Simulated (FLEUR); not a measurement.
# CrWN2: a ladder in all numerical settings together

Wanted: the cheapest choice of all numerical settings together that holds the magnetic results of CrWN2.

Program: FLEUR MaX-R8.1. Level of theory: PBE with U = 2.8 eV on Cr d (around mean field); all-electron FLAPW, Dirac cores, scalar-relativistic bands. Results are calculated unless marked as measured.

## 1. Starting point

The structure is trigonal, space group R3m (No. 160). Conventional cell: a = 2.857 Å, b = 2.857 Å, c = 15.989 Å, α = 90.00°, β = 90.00°, γ = 120.00°. Cr has 6 N at 2.11 Å nearest. W has 6 N at 2.13 to 2.14 Å nearest. N has 3 Cr at 2.11 Å and 3 W at 2.14 Å nearest. N has 3 Cr at 2.11 Å and 3 W at 2.13 Å nearest. Farther neighbours and most contacts between anions are not listed.

As a file:

```
Cr W N
1.0
     1.42846    0.82472    5.32955
    -1.42846    0.82472    5.32955
     0.00000   -1.64944    5.32955
Cr W N
1 1 2
Cartesian
  0.0000 0.0000 13.3041
  0.0000 0.0000 15.9629
  0.0000 0.0000 6.6665
  0.0000 0.0000 3.9551
```

The cell comes from a database of computed structures and need not be the stable phase.

## 2. Rung 1 (Kmax 2.79 1/bohr, mesh 4×4×4), start ferro +

Kmax, the angular cutoffs and the mesh rise along the ladder, not all at every rung.

inpgen writes inp.xml from crystal.txt; cutoffs, mixing, functional, smearing and local orbitals are then set in the file. The k list default-1 (kpts.xml, not shown) is a Γ-centred 4×4×4 mesh; where the ranks do not divide the number of points, some are split in two of half the weight.

inp.xml reads:

```
<?xml version="1.0" encoding="UTF-8" standalone="no"?>
<fleurInput fleurInputVersion="0.39">
   <comment>
      CrWN2
   </comment>
   <calculationSetup>
      <cutoffs Kmax="2.79" Gmax="8.4" GmaxXC="8.4" numbands="0"/>
      <scfLoop itmax="130" minDistance="0.0001" maxIterBroyd="15" imix="Anderson" alpha="0.05" precondParam="0.0" spinf="2.0" sdNocoIR="T"/>
      <coreElectrons ctail="T" frcor="F" kcrel="0" coretail_lmax="0"/>
      <xcFunctional name="pbe" relativisticCorrections="F"/>
      <magnetism jspins="2"/>
      <soc l_soc="F" theta="0.0" phi="0.0" spav="F"/>
      <expertModes spex="0" secvar="F"/>
      <geometryOptimization l_f="F" forcealpha="1.0" forcemix="BFGS" epsdisp="0.00001" epsforce="0.00001"/>
      <ldaU l_linMix="F" mixParam="0.05" spinf="1.0"/>
   </calculationSetup>
   <cell>
      <bzIntegration valenceElectrons="38.0" mode="hist" fermiSmearingEnergy="0.00183747">
         <kPointListSelection listName="default-1"/>
         <xi:include xmlns:xi="http://www.w3.org/2001/XInclude" href="kpts.xml"> </xi:include>
      </bzIntegration>
      <xi:include xmlns:xi="http://www.w3.org/2001/XInclude" href="sym.xml"> </xi:include>
      <bulkLattice scale="1.0">
         <bravaisMatrix>
            <row-1>    2.6993922388361526     1.5584948357496962    10.0713841180591679</row-1>
            <row-2>   -2.6993922388361526     1.5584948357496962    10.0713841180591679</row-2>
            <row-3>    0.0000000000000000    -3.1169896714993923    10.0713841180591679</row-3>
         </bravaisMatrix>
      </bulkLattice>
   </cell>
   <atomSpecies>
      <species name="Chromium (3.000" element="Cr" atomicNumber="24">
         <mtSphere radius="2.48" gridPoints="819" logIncrement="0.015"/>
         <atomicCutoffs lmax="6" lnonsphr="4"/>
         <electronConfig flipSpins="F">
            <coreConfig>(1s1/2) (2s1/2) (2p1/2) (2p3/2)</coreConfig>
            <valenceConfig>(3s1/2) (3p1/2) (3p3/2) (4s1/2) (3d3/2) (3d5/2)</valenceConfig>
            <stateOccupation state="(4s1/2)" spinUp="0.5" spinDown="0.5"/>
            <stateOccupation state="(3d3/2)" spinUp="1.0" spinDown="1.0"/>
            <stateOccupation state="(3d5/2)" spinUp="3.0" spinDown="0.0"/>
         </electronConfig>
         <energyParameters s="4" p="4" d="3" f="4"/>
         <ldaU l="2" U="2.8" J="0.0" l_amf="T"/>
         <lo type="SCLO" l="0" n="3" eDeriv="0"/>
         <lo type="SCLO" l="1" n="3" eDeriv="0"/>
      </species>
      <species name="Tungsten (W)" element="W" atomicNumber="74">
         <mtSphere radius="2.53" gridPoints="837" logIncrement="0.016"/>
         <atomicCutoffs lmax="6" lnonsphr="4"/>
         <electronConfig flipSpins="F">
            <coreConfig>(1s1/2) (2s1/2) (2p1/2) (2p3/2) (3s1/2) (3p1/2) (3p3/2) (4s1/2) (3d3/2) (3d5/2) (4p1/2) (4p3/2) (4d3/2) (4d5/2) (4f5/2) (4f7/2)</coreConfig>
            <valenceConfig>(5s1/2) (5p1/2) (5p3/2) (6s1/2) (5d3/2) (5d5/2)</valenceConfig>
            <stateOccupation state="(5d3/2)" spinUp="0.800000" spinDown="0.800000"/>
            <stateOccupation state="(5d5/2)" spinUp="1.200000" spinDown="1.200000"/>
         </electronConfig>
         <energyParameters s="6" p="6" d="5" f="5"/>
         <lo type="SCLO" l="0" n="5" eDeriv="0"/>
         <lo type="SCLO" l="1" n="5" eDeriv="0"/>
      </species>
      <species name="Nitrogen (N)" element="N" atomicNumber="7">
         <mtSphere radius="1.4" gridPoints="463" logIncrement="0.022"/>
         <atomicCutoffs lmax="6" lnonsphr="4"/>
         <electronConfig flipSpins="F">
            <coreConfig>(1s1/2)</coreConfig>
            <valenceConfig>(2s1/2) (2p1/2) (2p3/2)</valenceConfig>
            <stateOccupation state="(2p1/2)" spinUp="0.500000" spinDown="0.500000"/>
            <stateOccupation state="(2p3/2)" spinUp="1.000000" spinDown="1.000000"/>
         </electronConfig>
         <energyParameters s="2" p="2" d="3" f="4"/>
      </species>
   </atomSpecies>
   <atomGroups>
      <atomGroup species="Chromium (3.000">
         <relPos label="                   1">-.1679060000 -.1679060000 -.1679060000</relPos>
         <force calculate="T" relaxXYZ="TTT"/>
      </atomGroup>
      <atomGroup species="Tungsten (W)">
         <relPos label="                   2">-.0016120000 -.0016120000 -.0016120000</relPos>
         <force calculate="T" relaxXYZ="TTT"/>
      </atomGroup>
      <atomGroup species="Nitrogen (N)">
         <relPos label="                   3">.4169510000 .4169510000 .4169510000</relPos>
         <force calculate="T" relaxXYZ="TTT"/>
      </atomGroup>
      <atomGroup species="Nitrogen (N)">
         <relPos label="                   4">.2473680000 .2473680000 .2473680000</relPos>
         <force calculate="T" relaxXYZ="TTT"/>
      </atomGroup>
   </atomGroups>
   <output dos="F" band="F" slice="F">
      <bandDOS minEnergy="-.5*Htr" maxEnergy="0.5*Htr" sigma="0.015" storeEVData="T"/>
      <plotting iplot="0" polar="F">
         <plot TwoD="T" vec1="  1.0  0.0  0.0" vec2="  0.0  1.0  0.0" vec3="  0.0  0.0  1.0" zero="  0.0  0.0  0.0" file="plot"/>
      </plotting>
      <moessbauerParams electricFieldGradient="F" isomerShift="F" coreHyperfine="F" valenceHyperfine="F"/>
   </output>
</fleurInput>
```

crystal.txt reads:

```
CrWN2
&input film=F cartesian=F /
1.42845685610  0.82471995040  5.32954695760
-1.42845685610  0.82471995040  5.32954695760
0.00000000000  -1.64943990080  5.32954695760
1.8897261246
1.0 1.0 1.0

4
24 0.83209400000  0.83209400000  0.83209400000 : 3.000
74 0.99838800000  0.99838800000  0.99838800000
7 0.41695100000  0.41695100000  0.41695100000
7 0.24736800000  0.24736800000  0.24736800000

&kpt div1=4 div2=4 div3=4 gamma=T /
```

On the command line:

```sh
> OMP_NUM_THREADS=1 inpgen -f crystal.txt > inpgen.log  # inp.xml is then edited as shown
> OMP_NUM_THREADS=1 mpirun -n 4 fleur_MPI > fleur.log
```

The program printed:

```text
Welcome to FLEUR        (www.flapw.de)
      MaX-Release 8.1          (www.max-centre.eu)

 ========== k-point set info ==========
 Selected k-point list: default-1
 k-point list type: mesh
 0 x 0 x 0
 Number of k points: 16

 ------------Calculation Setup---------------------------
 Number of MPI-tasks      :            4
 Number of PE/node        :            4
 Number of OMP-threads    :            1
 k-points in parallel     :            4
 pe's per k-point         :            1
 No of k-point loops      :            4
 Eigenvalue solver        :       lapack
 Number of basis functions:          126
 Approximate size of matrices (H+S) per k-point:         0.000 GB
 --------------------------------------------------------
 no density matrix found ... skipping LDA+U
 Reset of history
 Iteration:     1   Distance:      43.92273339 me/bohr^3
 Iteration:     2   Distance:      28.93768475 me/bohr^3
 Iteration:     3   Distance:      25.26564799 me/bohr^3
 Iteration:     4   Distance:      27.73754167 me/bohr^3
 Iteration:     5   Distance:      13.14509193 me/bohr^3
 Iteration:     6   Distance:      10.60431530 me/bohr^3
 Iteration:     7   Distance:       7.21951299 me/bohr^3
 Iteration:     8   Distance:       6.51466432 me/bohr^3
 Iteration:     9   Distance:       2.43679433 me/bohr^3
 Iteration:    10   Distance:       2.12293599 me/bohr^3
[... 32 iterations left out ...]
 Iteration:    43   Distance:       0.00173453 me/bohr^3
 Iteration:    44   Distance:       0.00106672 me/bohr^3
 Iteration:    45   Distance:       0.00099570 me/bohr^3
 Iteration:    46   Distance:       0.00060834 me/bohr^3
 Iteration:    47   Distance:       0.00052655 me/bohr^3
 Iteration:    48   Distance:       0.00030803 me/bohr^3
 Iteration:    49   Distance:       0.00016779 me/bohr^3
 Iteration:    50   Distance:       0.00010993 me/bohr^3
 Iteration:    51   Distance:       0.00010389 me/bohr^3
 Iteration:    52   Distance:       0.00004848 me/bohr^3

 ********************************************************************
 Run finished successfully
 Stop message:
   all done
 ********************************************************************

--- out.xml (last complete iteration) ---
<iteration numberForCurrentRun="   52" overallNumber="   52">
         [... left out ...]
         <bandgap value="0.0061121869" units="eV"/>
         <sumValenceSingleParticleEnergies value="-16.0990407830" units="Htr"/>
         <FermiEnergy value="0.5045881489" units="Htr"/>
         <valenceDensity>
            <mtCharges spin="1">
               <mtCharge atomType="1" total="7.7263315" s="1.1680923" p="3.2420413" d="3.2152638" f="0.0646723"/>
               <mtCharge atomType="2" total="6.2233388" s="1.1926928" p="3.2159568" d="1.6752131" f="0.0933348"/>
               <mtCharge atomType="3" total="1.5238844" s="0.5596455" p="0.9570611" d="0.0057098" f="0.0011901"/>
               <mtCharge atomType="4" total="1.5144182" s="0.5619198" p="0.9441807" d="0.0068709" f="0.0011703"/>
            </mtCharges>
            <mtCharges spin="2">
               <mtCharge atomType="1" total="5.6642779" s="1.1554263" p="3.2319702" d="1.1847353" f="0.0576055"/>
               <mtCharge atomType="2" total="6.2202195" s="1.1898234" p="3.2122754" d="1.6874213" f="0.0889361"/>
               <mtCharge atomType="3" total="1.4791243" s="0.5578450" p="0.9144166" d="0.0056337" f="0.0010312"/>
               <mtCharge atomType="4" total="1.4779888" s="0.5604981" p="0.9096289" d="0.0066056" f="0.0010574"/>
            </mtCharges>
            <spinDependentCharge spin="1" total="20.1211015" interstitial="3.1331287" mtSpheres="16.9879728"/>
            <spinDependentCharge spin="2" total="17.8788985" interstitial="3.0372881" mtSpheres="14.8416104"/>
            <totalCharge value="38.0000000000"/>
         </valenceDensity>
         [... left out ...]
         <magneticMomentsInMTSpheres units="muBohr">
            <globalMagMoment atomType="1" vec="0.00000   0.00000   2.06205"/>
            <localMagMoment atomType="1" vec="0.00000   0.00000   2.06205"/>
            <globalMagMoment atomType="2" vec="0.00000   0.00000   0.00312"/>
            <localMagMoment atomType="2" vec="0.00000   0.00000   0.00312"/>
            <globalMagMoment atomType="3" vec="0.00000   0.00000   0.04476"/>
            <localMagMoment atomType="3" vec="0.00000   0.00000   0.04476"/>
            <globalMagMoment atomType="4" vec="0.00000   0.00000   0.03643"/>
            <localMagMoment atomType="4" vec="0.00000   0.00000   0.03643"/>
         </magneticMomentsInMTSpheres>
         [... left out ...]
         <totalEnergy value="   -17325.8415406056" units="Htr">
            <sumOfEigenvalues value="   -10556.7341890665">
               <coreElectrons value="-10540.6351482834"/>
               <valenceElectrons value="-16.0990407830"/>
            </sumOfEigenvalues>
            <densityCoulombPotentialIntegral value="-29437.3112715531"/>
            <densityEffectivePotentialIntegral value="-29943.9284363857"/>
            <chargeDenXCDenIntegral value="-387.8664447017"/>
            <FockExchangeEnergyValence value="0.0000000000"/>
            <FockExchangeEnergyCore value="0.0000000000"/>
         [... left out ...]
            <dftUCorrection value="-0.2541839002"/>
            <tkbTimesEntropy value="0.0008131135"/>
            <freeEnergy value="-17325.8423537192"/>
            <extrapolationTo0K value="-17325.8419471624"/>
         </totalEnergy>
         [... left out ...]
         <ldaUDensityMatrixConvergence>
            <distance spin="1" distance="0.000002"/>
            <distance spin="2" distance="0.000002"/>
         </ldaUDensityMatrixConvergence>
         <densityConvergence units="me/bohr^3">
            <chargeDensity spin="1" distance="0.0000299290"/>
            <chargeDensity spin="2" distance="0.0000349590"/>
            <overallChargeDensity distance="0.0000484772"/>
            <spinDensity distance="0.0000434248"/>
         </densityConvergence>
      </iteration>
```

It took 19 s on 4 MPI ranks of Arm Neoverse V2, shared host; peak memory 0.24 GiB; 74 s of CPU time.

Spin moment in the muffin-tin sphere by atom:

```tsv
atom	spin moment in the muffin-tin sphere (μB)
Cr1	2.06
W2	0.00
N3	0.04
N4	0.04
```

This step gave:

```yaml
free_energy: -471460.1883 eV
program_s_band_gap_on_this_mesh_in_a_metal_only_a_level_spacing: 0.006112 eV
magnetization: 2.242 μB
final_state: ferromagnetic
```

After 52 cycles the largest moment stands at 2.06 μB.

## 3. Rung 2 (Kmax 3.43 1/bohr, mesh 6×6×6), start ferro +

The k list default-1 (kpts.xml, not shown) is a Γ-centred 6×6×6 mesh.

inp.xml, as its differences from that of step 2:

```diff
@@ -6,3 +6,3 @@
    <calculationSetup>
-      <cutoffs Kmax="2.79" Gmax="8.4" GmaxXC="8.4" numbands="0"/>
+      <cutoffs Kmax="3.43" Gmax="10.3" GmaxXC="10.3" numbands="0"/>
       <scfLoop itmax="130" minDistance="0.0001" maxIterBroyd="15" imix="Anderson" alpha="0.05" precondParam="0.0" spinf="2.0" sdNocoIR="T"/>
@@ -33,3 +33,3 @@
          <mtSphere radius="2.48" gridPoints="819" logIncrement="0.015"/>
-         <atomicCutoffs lmax="6" lnonsphr="4"/>
+         <atomicCutoffs lmax="6" lnonsphr="6"/>
          <electronConfig flipSpins="F">
@@ -48,3 +48,3 @@
          <mtSphere radius="2.53" gridPoints="837" logIncrement="0.016"/>
-         <atomicCutoffs lmax="6" lnonsphr="4"/>
+         <atomicCutoffs lmax="6" lnonsphr="6"/>
          <electronConfig flipSpins="F">
@@ -61,3 +61,3 @@
          <mtSphere radius="1.4" gridPoints="463" logIncrement="0.022"/>
-         <atomicCutoffs lmax="6" lnonsphr="4"/>
+         <atomicCutoffs lmax="6" lnonsphr="6"/>
          <electronConfig flipSpins="F">
```

crystal.txt, as its differences from that of step 2:

```diff
@@ -14,2 +14,2 @@
 
-&kpt div1=4 div2=4 div3=4 gamma=T /
+&kpt div1=6 div2=6 div3=6 gamma=T /
```

The program printed:

```text
[banner, memory and clock lines left out]
Welcome to FLEUR        (www.flapw.de)
      MaX-Release 8.1          (www.max-centre.eu)

 ========== k-point set info ==========
 Selected k-point list: default-1
 k-point list type: mesh
 6 x 6 x 6
 Number of k points: 32

 [... set-up left out ...]
 no density matrix found ... skipping LDA+U
 Reset of history
 Iteration:     1   Distance:      46.44700081 me/bohr^3
 Iteration:     2   Distance:      30.18070744 me/bohr^3
 Iteration:     3   Distance:      25.28067925 me/bohr^3
 Iteration:     4   Distance:      28.97694779 me/bohr^3
 Iteration:     5   Distance:      13.40270680 me/bohr^3
 Iteration:     6   Distance:       9.74826703 me/bohr^3
 Iteration:     7   Distance:       5.92794065 me/bohr^3
 Iteration:     8   Distance:       2.50534094 me/bohr^3
[... lines left out ...]
[... 15 iterations left out ...]
[... lines left out ...]
 Iteration:    30   Distance:       0.00029651 me/bohr^3
 Iteration:    31   Distance:       0.00026734 me/bohr^3
 Iteration:    32   Distance:       0.00014916 me/bohr^3
 Iteration:    33   Distance:       0.00011191 me/bohr^3
 Iteration:    34   Distance:       0.00014306 me/bohr^3
 Iteration:    35   Distance:       0.00009084 me/bohr^3

 ********************************************************************
 Run finished successfully
 Stop message:
   all done
 ********************************************************************

--- out.xml (last complete iteration) ---
<iteration numberForCurrentRun="   35" overallNumber="   35">
         [... left out ...]
         <bandgap value="0.0033418207" units="eV"/>
         <sumValenceSingleParticleEnergies value="-14.3046507649" units="Htr"/>
         <FermiEnergy value="0.5436298726" units="Htr"/>
         [... left out ...]
         <magneticMomentsInMTSpheres units="muBohr">
            <globalMagMoment atomType="1" vec="0.00000   0.00000   2.04676"/>
            <globalMagMoment atomType="2" vec="0.00000   0.00000  -0.00785"/>
            <globalMagMoment atomType="3" vec="0.00000   0.00000   0.05385"/>
            <globalMagMoment atomType="4" vec="0.00000   0.00000   0.04714"/>
         </magneticMomentsInMTSpheres>
         [... left out ...]
         <totalEnergy value="   -17326.3052146001" units="Htr">
            <sumOfEigenvalues value="   -10550.1834650853">
               <coreElectrons value="-10535.8788143204"/>
               <valenceElectrons value="-14.3046507649"/>
            </sumOfEigenvalues>
         [... left out ...]
            <freeEnergy value="-17326.3056204431"/>
            <extrapolationTo0K value="-17326.3054175216"/>
         </totalEnergy>
         [... left out ...]
         <ldaUDensityMatrixConvergence>
            <distance spin="1" distance="0.000000"/>
            <distance spin="2" distance="0.000002"/>
         </ldaUDensityMatrixConvergence>
         <densityConvergence units="me/bohr^3">
            <chargeDensity spin="1" distance="0.0000450630"/>
            <chargeDensity spin="2" distance="0.0000474348"/>
            <overallChargeDensity distance="0.0000908383"/>
            <spinDensity distance="0.0000176029"/>
         </densityConvergence>
      </iteration>
```

Run time: 27 s. Hardware: 4 MPI ranks; peak memory 0.25 GiB; 1.8 min of CPU time.

Spin moment in the muffin-tin sphere by atom:

```tsv
atom	spin moment in the muffin-tin sphere (μB)
Cr1	2.05
W2	-0.01
N3	0.05
N4	0.05
```

Read from the output:

```
free energy                                                       : -471472.7945 eV
program's band gap on this mesh (in a metal only a level spacing) : 0.003342 eV
magnetization                                                     : 2.210 μB
final state                                                       : ferromagnetic
```

The largest moment moves by -0.02 μB from rung 1, at 1.4 times its CPU time.

(Part 1 of 2 ends here.)

[Logs and program files are shortened in this print: banners, set-up blocks, solver, clock and traceback lines can be left out without a mark of their own.]

[Logs are printed without paths, hosts, clocks, repeated set-up lines and the standing remarks that a program may print on its own settings, such as how far it seeks lower states.]

[Hosts, paths, dates, database ids (printed as entryN), source tags and the programs' standing remarks are cut or masked in the printed files.]

[Where a cell is said to come from a database of computed structures, the database is the Materials Project.]
